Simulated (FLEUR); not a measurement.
# How all numerical settings together moves the magnetism of Fe2B

Aim: see how far the moments and order energies of Fe2B move with all numerical settings together, and what each rung costs.

Program: FLEUR MaX-R8.1. Level of theory: PBE; all-electron FLAPW, Dirac cores, scalar-relativistic bands. Results are calculated unless marked as measured.

The database entry behind the starting cell differs from later determinations by our own check (0.1 to 0.3 % short, probably kX units), so it need not match the best structure at ambient conditions.

### Step 1. Starting point

Symmetry: I4/mcm, No. 140, tetragonal system. Conventional cell: a = 5.099 Å, b = 5.099 Å, c = 4.240 Å, α = 90.00°, β = 90.00°, γ = 90.00°. Nearest to Fe lie 4 B at 2.18 Å and 3 Fe at 2.41 to 2.43 Å. Nearest to B lie 2 B at 2.12 Å and 8 Fe at 2.18 Å. Farther neighbours are not listed.

Structure file:

```xyz
6
Lattice="-2.5495 2.5495 2.1200 2.5495 -2.5495 2.1200 2.5495 2.5495 -2.1200" Properties=species:S:1:pos:R:3 pbc="T T T"
Fe    3.4010    0.8515    0.0000
Fe    0.8515    1.6980    0.0000
Fe   -0.8515    1.6980    2.1200
Fe    1.6980    0.8515    2.1200
B     0.0000    0.0000    3.1800
B     0.0000    0.0000    1.0600
```

### Step 2. Rung 1 (Kmax 2.6 1/bohr, mesh 4×4×4), start ferro ++++

Kmax, the angular cutoffs and the mesh rise along the ladder, not all at every rung.

inpgen writes inp.xml from crystal.txt; cutoffs, mixing, functional, smearing and local orbitals are then set in the file. The k list default-1 (kpts.xml, not shown) is a Γ-centred 4×4×4 mesh; where the ranks do not divide the number of points, some are split in two of half the weight.

File inp.xml:

```
<?xml version="1.0" encoding="UTF-8" standalone="no"?>
<fleurInput fleurInputVersion="0.39">
   <comment>
      Fe2B
   </comment>
   <calculationSetup>
      <cutoffs Kmax="2.6" Gmax="7.8" GmaxXC="7.8" numbands="0"/>
      <scfLoop itmax="90" minDistance="0.00002" maxIterBroyd="15" imix="Anderson" alpha="0.05" precondParam="0.0" spinf="2.0" sdNocoIR="T"/>
      <coreElectrons ctail="T" frcor="F" kcrel="0" coretail_lmax="0"/>
      <xcFunctional name="pbe" relativisticCorrections="F"/>
      <magnetism jspins="2"/>
      <soc l_soc="F" theta="0.0" phi="0.0" spav="F"/>
      <expertModes spex="0" secvar="F"/>
      <geometryOptimization l_f="F" forcealpha="1.0" forcemix="BFGS" epsdisp="0.00001" epsforce="0.00001"/>
      <ldaU l_linMix="F" mixParam="0.05" spinf="1.0"/>
   </calculationSetup>
   <cell>
      <bzIntegration valenceElectrons="70.0" mode="hist" fermiSmearingEnergy="0.00293995">
         <kPointListSelection listName="default-1"/>
         <xi:include xmlns:xi="http://www.w3.org/2001/XInclude" href="kpts.xml"> </xi:include>
      </bzIntegration>
      <xi:include xmlns:xi="http://www.w3.org/2001/XInclude" href="sym.xml"> </xi:include>
      <bulkLattice scale="1.0">
         <bravaisMatrix>
            <row-1>   -4.8178567546676998     4.8178567546676998     4.0062193841519997</row-1>
            <row-2>    4.8178567546676998    -4.8178567546676998     4.0062193841519997</row-2>
            <row-3>    4.8178567546676998     4.8178567546676998    -4.0062193841519997</row-3>
         </bravaisMatrix>
      </bulkLattice>
   </cell>
   <atomSpecies>
      <species name="Iron (Fe) 2.801" element="Fe" atomicNumber="26">
         <mtSphere radius="2.05" gridPoints="677" logIncrement="0.018"/>
         <atomicCutoffs lmax="6" lnonsphr="4"/>
         <electronConfig flipSpins="F">
            <coreConfig>(1s1/2) (2s1/2) (2p1/2) (2p3/2)</coreConfig>
            <valenceConfig>(3s1/2) (3p1/2) (3p3/2) (4s1/2) (3d3/2) (3d5/2)</valenceConfig>
            <stateOccupation state="(3d3/2)" spinUp="1.4005" spinDown="0.9995"/>
            <stateOccupation state="(3d5/2)" spinUp="3.0" spinDown="0.6"/>
         </electronConfig>
         <energyParameters s="4" p="4" d="3" f="4"/>
         <lo type="SCLO" l="0" n="3" eDeriv="0"/>
         <lo type="SCLO" l="1" n="3" eDeriv="0"/>
      </species>
      <species name="Boron (B)" element="B" atomicNumber="5">
         <mtSphere radius="1.95" gridPoints="645" logIncrement="0.016"/>
         <atomicCutoffs lmax="6" lnonsphr="4"/>
         <electronConfig flipSpins="F">
            <coreConfig>(1s1/2)</coreConfig>
            <valenceConfig>(2s1/2) (2p1/2) (2p3/2)</valenceConfig>
            <stateOccupation state="(2p1/2)" spinUp="0.166667" spinDown="0.166667"/>
            <stateOccupation state="(2p3/2)" spinUp="0.333333" spinDown="0.333333"/>
         </electronConfig>
         <energyParameters s="2" p="2" d="3" f="4"/>
      </species>
   </atomSpecies>
   <atomGroups>
      <atomGroup species="Iron (Fe) 2.801">
         <relPos label="                   1">.1670000000 -.3330000000 -.1660000000</relPos>
         <relPos label="                   2">.3330000000 .1670000000 1.000/2.000</relPos>
         <relPos label="                   3">-.1670000000 .3330000000 .1660000000</relPos>
         <relPos label="                   4">-.3330000000 -.1670000000 1.000/2.000</relPos>
         <force calculate="T" relaxXYZ="TTT"/>
      </atomGroup>
      <atomGroup species="Boron (B)">
         <relPos label="                   5">-1.000/4.000 -1.000/4.000 .0000000000</relPos>
         <relPos label="                   6">1.000/4.000 1.000/4.000 .0000000000</relPos>
         <force calculate="T" relaxXYZ="TTT"/>
      </atomGroup>
   </atomGroups>
   <output dos="F" band="F" slice="F">
      <bandDOS minEnergy="-.5*Htr" maxEnergy="0.5*Htr" sigma="0.015" storeEVData="T"/>
      <plotting iplot="0" polar="F">
         <plot TwoD="T" vec1="  1.0  0.0  0.0" vec2="  0.0  1.0  0.0" vec3="  0.0  0.0  1.0" zero="  0.0  0.0  0.0" file="plot"/>
      </plotting>
      <moessbauerParams electricFieldGradient="F" isomerShift="F" coreHyperfine="F" valenceHyperfine="F"/>
   </output>
</fleurInput>
```

File crystal.txt:

```
Fe2B
&input film=F cartesian=F /
-2.54950000000  2.54950000000  2.12000000000
2.54950000000  -2.54950000000  2.12000000000
2.54950000000  2.54950000000  -2.12000000000
1.8897261246
1.0 1.0 1.0

6
26 0.16700000000  0.66700000000  0.83400000000 : 2.801
26 0.33300000000  0.16700000000  0.50000000000 : 2.801
26 0.83300000000  0.33300000000  0.16600000000 : 2.801
26 0.66700000000  0.83300000000  0.50000000000 : 2.801
5 0.75000000000  0.75000000000  0.00000000000
5 0.25000000000  0.25000000000  0.00000000000

&kpt div1=4 div2=4 div3=4 gamma=T /
```

On the command line:

```sh
> OMP_NUM_THREADS=1 inpgen -f crystal.txt > inpgen.log  # inp.xml is then edited as shown
> OMP_NUM_THREADS=1 mpirun -n 4 fleur_MPI > fleur.log
```

The program printed:

```text
Welcome to FLEUR        (www.flapw.de)
      MaX-Release 8.1          (www.max-centre.eu)

 ========== k-point set info ==========
 Selected k-point list: default-1
 k-point list type: mesh
 0 x 0 x 0
 Number of k points: 16

 ------------Calculation Setup---------------------------
 Number of MPI-tasks      :            4
 Number of PE/node        :            4
 Number of OMP-threads    :            1
 k-points in parallel     :            4
 pe's per k-point         :            1
 No of k-point loops      :            4
 Eigenvalue solver        :       lapack
 Number of basis functions:          156
 Approximate size of matrices (H+S) per k-point:         0.000 GB
 --------------------------------------------------------
Nuclear radius smaller than smallest radial mesh point for atom type 2 -- skipping its core isomer shift
 Iteration:     1   Distance:      61.06059706 me/bohr^3
Nuclear radius smaller than smallest radial mesh point for atom type 2 -- skipping its core isomer shift
 Iteration:     2   Distance:      48.79813142 me/bohr^3
Nuclear radius smaller than smallest radial mesh point for atom type 2 -- skipping its core isomer shift
 Iteration:     3   Distance:      15.31769308 me/bohr^3
Nuclear radius smaller than smallest radial mesh point for atom type 2 -- skipping its core isomer shift
 Iteration:     4   Distance:      15.69350101 me/bohr^3
Nuclear radius smaller than smallest radial mesh point for atom type 2 -- skipping its core isomer shift
 Iteration:     5   Distance:       5.94433417 me/bohr^3
Nuclear radius smaller than smallest radial mesh point for atom type 2 -- skipping its core isomer shift
 Iteration:     6   Distance:       5.28211821 me/bohr^3
Nuclear radius smaller than smallest radial mesh point for atom type 2 -- skipping its core isomer shift
 Iteration:     7   Distance:       3.84792044 me/bohr^3
Nuclear radius smaller than smallest radial mesh point for atom type 2 -- skipping its core isomer shift
 Iteration:     8   Distance:       3.25613734 me/bohr^3
Nuclear radius smaller than smallest radial mesh point for atom type 2 -- skipping its core isomer shift
 Iteration:     9   Distance:       1.72741452 me/bohr^3
Nuclear radius smaller than smallest radial mesh point for atom type 2 -- skipping its core isomer shift
 Iteration:    10   Distance:       1.50380431 me/bohr^3
Nuclear radius smaller than smallest radial mesh point for atom type 2 -- skipping its core isomer shift
 Iteration:    11   Distance:       0.68991710 me/bohr^3
Nuclear radius smaller than smallest radial mesh point for atom type 2 -- skipping its core isomer shift
 Iteration:    12   Distance:       0.50525548 me/bohr^3
Nuclear radius smaller than smallest radial mesh point for atom type 2 -- skipping its core isomer shift
 Iteration:    13   Distance:       0.21573421 me/bohr^3
Nuclear radius smaller than smallest radial mesh point for atom type 2 -- skipping its core isomer shift
 Iteration:    14   Distance:       0.09593506 me/bohr^3
Nuclear radius smaller than smallest radial mesh point for atom type 2 -- skipping its core isomer shift
 Iteration:    15   Distance:       0.05225130 me/bohr^3
Nuclear radius smaller than smallest radial mesh point for atom type 2 -- skipping its core isomer shift
 Iteration:    16   Distance:       0.05059842 me/bohr^3
Nuclear radius smaller than smallest radial mesh point for atom type 2 -- skipping its core isomer shift
 Iteration:    17   Distance:       0.04116952 me/bohr^3
Nuclear radius smaller than smallest radial mesh point for atom type 2 -- skipping its core isomer shift
 Iteration:    18   Distance:       0.01293625 me/bohr^3
Nuclear radius smaller than smallest radial mesh point for atom type 2 -- skipping its core isomer shift
 Iteration:    19   Distance:       0.00577299 me/bohr^3
Nuclear radius smaller than smallest radial mesh point for atom type 2 -- skipping its core isomer shift
 Iteration:    20   Distance:       0.00230556 me/bohr^3
Nuclear radius smaller than smallest radial mesh point for atom type 2 -- skipping its core isomer shift
 Iteration:    21   Distance:       0.00121485 me/bohr^3
Nuclear radius smaller than smallest radial mesh point for atom type 2 -- skipping its core isomer shift
 Iteration:    22   Distance:       0.00023861 me/bohr^3
Nuclear radius smaller than smallest radial mesh point for atom type 2 -- skipping its core isomer shift
 Iteration:    23   Distance:       0.00019148 me/bohr^3
Nuclear radius smaller than smallest radial mesh point for atom type 2 -- skipping its core isomer shift
 Iteration:    24   Distance:       0.00007299 me/bohr^3
Nuclear radius smaller than smallest radial mesh point for atom type 2 -- skipping its core isomer shift
 Iteration:    25   Distance:       0.00002440 me/bohr^3
Nuclear radius smaller than smallest radial mesh point for atom type 2 -- skipping its core isomer shift
 Iteration:    26   Distance:       0.00001635 me/bohr^3

 ********************************************************************
 Run finished successfully
 Stop message:
   all done
 ********************************************************************

--- out.xml (last complete iteration) ---
<iteration numberForCurrentRun="   26" overallNumber="   26">
         [... left out ...]
         <bandgap value="0.0153805582" units="eV"/>
         <sumValenceSingleParticleEnergies value="-54.3980430367" units="Htr"/>
         <FermiEnergy value="0.3627084274" units="Htr"/>
         <valenceDensity>
            <mtCharges spin="1">
               <mtCharge atomType="1" total="7.9803490" s="1.1244793" p="3.1074277" d="3.7335685" f="0.0081519"/>
               <mtCharge atomType="2" total="1.0969453" s="0.4012579" p="0.5904884" d="0.0567621" f="0.0305886"/>
            </mtCharges>
            <mtCharges spin="2">
               <mtCharge atomType="1" total="6.0788781" s="1.1180457" p="3.1045090" d="1.8466314" f="0.0063175"/>
               <mtCharge atomType="2" total="1.1683516" s="0.4223981" p="0.6815173" d="0.0411148" f="0.0141819"/>
            </mtCharges>
            <spinDependentCharge spin="1" total="39.1053416" interstitial="4.9900549" mtSpheres="34.1152867"/>
            <spinDependentCharge spin="2" total="30.8946584" interstitial="4.2424427" mtSpheres="26.6522157"/>
            <totalCharge value="70.0000000000"/>
         </valenceDensity>
         [... left out ...]
         <magneticMomentsInMTSpheres units="muBohr">
            <globalMagMoment atomType="1" vec="0.00000   0.00000   1.90147"/>
            <localMagMoment atomType="1" vec="0.00000   0.00000   1.90147"/>
            <globalMagMoment atomType="2" vec="0.00000   0.00000  -0.07141"/>
            <localMagMoment atomType="2" vec="0.00000   0.00000  -0.07141"/>
         </magneticMomentsInMTSpheres>
         [... left out ...]
         <totalEnergy value="    -5139.0006409429" units="Htr">
            <sumOfEigenvalues value="    -2973.9827909913">
               <coreElectrons value="-2919.5847479546"/>
               <valenceElectrons value="-54.3980430367"/>
            </sumOfEigenvalues>
            <densityCoulombPotentialIntegral value="-7884.6097464092"/>
            <densityEffectivePotentialIntegral value="-8184.5401980742"/>
            <chargeDenXCDenIntegral value="-231.1605878556"/>
            <FockExchangeEnergyValence value="0.0000000000"/>
            <FockExchangeEnergyCore value="0.0000000000"/>
         [... left out ...]
            <tkbTimesEntropy value="0.0054999343"/>
            <freeEnergy value="-5139.0061408771"/>
            <extrapolationTo0K value="-5139.0033909100"/>
         </totalEnergy>
         <densityConvergence units="me/bohr^3">
            <chargeDensity spin="1" distance="0.0000049634"/>
            <chargeDensity spin="2" distance="0.0000142823"/>
            <overallChargeDensity distance="0.0000137754"/>
            <spinDensity distance="0.0000163547"/>
         </densityConvergence>
      </iteration>
```

Elapsed: 12 s, on 4 MPI ranks of Intel Xeon Platinum 8259CL at 2.50GHz (Skylake/Cascade Lake), shared host; peak memory 0.2 GiB.

Spin moment in the muffin-tin sphere by atom:

```
atom  spin moment in the muffin-tin sphere (μB)
 Fe1                                       1.90
 Fe2                                       1.90
 Fe3                                       1.90
 Fe4                                       1.90
  B5                                      -0.07
  B6                                      -0.07
```

This step gave:

| Quantity | Value |
| --- | --- |
| free energy | -139839.4810 eV |
| program's band gap on this mesh (in a metal only a level spacing) | 0.01538 eV |
| magnetization | 8.211 μB |
| final state | ferromagnetic, with opposed induced moments |

After 26 cycles the largest moment stands at 1.90 μB.

### Step 3. Rung 1 (Kmax 2.6 1/bohr, mesh 4×4×4), start antiferro ++--

The second start gives the energy difference between the two end states, the quantity that is followed up the ladder.

Edit inp.xml of step 2 so:

```diff
@@ -44,2 +44,15 @@
       </species>
+      <species name="Iron (Fe) -2.801" element="Fe" atomicNumber="26">
+         <mtSphere radius="2.05" gridPoints="677" logIncrement="0.018"/>
+         <atomicCutoffs lmax="6" lnonsphr="4"/>
+         <electronConfig flipSpins="F">
+            <coreConfig>(1s1/2) (2s1/2) (2p1/2) (2p3/2)</coreConfig>
+            <valenceConfig>(3s1/2) (3p1/2) (3p3/2) (4s1/2) (3d3/2) (3d5/2)</valenceConfig>
+            <stateOccupation state="(3d3/2)" spinUp="0.9995" spinDown="1.4005"/>
+            <stateOccupation state="(3d5/2)" spinUp="0.6" spinDown="3.0"/>
+         </electronConfig>
+         <energyParameters s="4" p="4" d="3" f="4"/>
+         <lo type="SCLO" l="0" n="3" eDeriv="0"/>
+         <lo type="SCLO" l="1" n="3" eDeriv="0"/>
+      </species>
       <species name="Boron (B)" element="B" atomicNumber="5">
@@ -60,2 +73,5 @@
          <relPos label="                   2">.3330000000 .1670000000 1.000/2.000</relPos>
+         <force calculate="T" relaxXYZ="TTT"/>
+      </atomGroup>
+      <atomGroup species="Iron (Fe) -2.801">
          <relPos label="                   3">-.1670000000 .3330000000 .1660000000</relPos>
```

Edit crystal.txt of step 2 so:

```diff
@@ -11,4 +11,4 @@
 26 0.33300000000  0.16700000000  0.50000000000 : 2.801
-26 0.83300000000  0.33300000000  0.16600000000 : 2.801
-26 0.66700000000  0.83300000000  0.50000000000 : 2.801
+26 0.83300000000  0.33300000000  0.16600000000 : -2.801
+26 0.66700000000  0.83300000000  0.50000000000 : -2.801
 5 0.75000000000  0.75000000000  0.00000000000
```

The program printed:

```text
[banner, memory and clock lines left out]
Welcome to FLEUR        (www.flapw.de)
      MaX-Release 8.1          (www.max-centre.eu)

 ========== k-point set info ==========
 Selected k-point list: default-1
 k-point list type: mesh
 0 x 0 x 0
 Number of k points: 20

 [... set-up left out ...]
 Iteration:     1   Distance:      61.87631168 me/bohr^3
Nuclear radius smaller than smallest radial mesh point for atom type 3 -- skipping its core isomer shift
 Iteration:     2   Distance:      48.80677044 me/bohr^3
Nuclear radius smaller than smallest radial mesh point for atom type 3 -- skipping its core isomer shift
 Iteration:     3   Distance:      21.23108296 me/bohr^3
Nuclear radius smaller than smallest radial mesh point for atom type 3 -- skipping its core isomer shift
 Iteration:     4   Distance:      22.34400650 me/bohr^3
Nuclear radius smaller than smallest radial mesh point for atom type 3 -- skipping its core isomer shift
 Iteration:     5   Distance:       8.90385154 me/bohr^3
Nuclear radius smaller than smallest radial mesh point for atom type 3 -- skipping its core isomer shift
 Iteration:     6   Distance:       8.95520529 me/bohr^3
Nuclear radius smaller than smallest radial mesh point for atom type 3 -- skipping its core isomer shift
 Iteration:     7   Distance:       7.10829742 me/bohr^3
Nuclear radius smaller than smallest radial mesh point for atom type 3 -- skipping its core isomer shift
 Iteration:     8   Distance:       5.60476542 me/bohr^3
Nuclear radius smaller than smallest radial mesh point for atom type 3 -- skipping its core isomer shift
[... lines left out ...]
[... 37 iterations left out ...]
[... lines left out ...]
Nuclear radius smaller than smallest radial mesh point for atom type 3 -- skipping its core isomer shift
[...]
Nuclear radius smaller than smallest radial mesh point for atom type 3 -- skipping its core isomer shift
 Iteration:    55   Distance:       0.00003011 me/bohr^3
Nuclear radius smaller than smallest radial mesh point for atom type 3 -- skipping its core isomer shift
 Iteration:    56   Distance:       0.00002886 me/bohr^3
Nuclear radius smaller than smallest radial mesh point for atom type 3 -- skipping its core isomer shift
 Iteration:    57   Distance:       0.00001934 me/bohr^3

 ********************************************************************
 Run finished successfully
 Stop message:
   all done
 ********************************************************************

--- out.xml (last complete iteration) ---
<iteration numberForCurrentRun="   57" overallNumber="   57">
         [... left out ...]
         <bandgap value="0.0000888089" units="eV"/>
         <sumValenceSingleParticleEnergies value="-54.0943193106" units="Htr"/>
         <FermiEnergy value="0.3597516247" units="Htr"/>
         [... left out ...]
         <magneticMomentsInMTSpheres units="muBohr">
            <globalMagMoment atomType="1" vec="0.00000   0.00000   1.14940"/>
            <globalMagMoment atomType="2" vec="0.00000   0.00000  -1.14971"/>
            <globalMagMoment atomType="3" vec="0.00000   0.00000  -0.00001"/>
         </magneticMomentsInMTSpheres>
         [... left out ...]
         <totalEnergy value="    -5138.9553038966" units="Htr">
            <sumOfEigenvalues value="    -2973.4814075260">
               <coreElectrons value="-2919.3870882154"/>
               <valenceElectrons value="-54.0943193106"/>
            </sumOfEigenvalues>
         [... left out ...]
            <freeEnergy value="-5138.9646847357"/>
            <extrapolationTo0K value="-5138.9599943162"/>
         </totalEnergy>
         <densityConvergence units="me/bohr^3">
            <chargeDensity spin="1" distance="0.0000109683"/>
            <chargeDensity spin="2" distance="0.0000097935"/>
            <overallChargeDensity distance="0.0000076388"/>
            <spinDensity distance="0.0000193412"/>
         </densityConvergence>
      </iteration>
```

The job ended after 39 s (4 MPI ranks; peak memory 0.3 GiB).

Spin moment in the muffin-tin sphere by atom:

```
atom  spin moment in the muffin-tin sphere (μB)
 Fe1                                       1.15
 Fe2                                       1.15
 Fe3                                      -1.15
 Fe4                                      -1.15
  B5                                       0.00
  B6                                       0.00
```

This step gave:

```yaml
free_energy: -139838.3529 eV
program_s_band_gap_on_this_mesh_in_a_metal_only_a_level_spacing: 8.88e-5 eV
magnetization: 0 μB
final_state: antiferromagnetic
```

This start lies +282.0 meV a seeded atom from the first; its largest moment is 1.15 μB.

(Continued in part 2 of 3.)

[Logs and program files are shortened in this print: banners, set-up blocks, solver, clock and traceback lines can be left out without a mark of their own.]

[Logs are printed without paths, hosts, clocks, repeated set-up lines and the standing remarks that a program may print on its own settings, such as how far it seeks lower states.]

[Hosts, paths, dates, database ids (printed as entryN), source tags and the programs' standing remarks are cut or masked in the printed files.]

[Where a cell is said to come from a database of computed structures, the database is the Materials Project.]
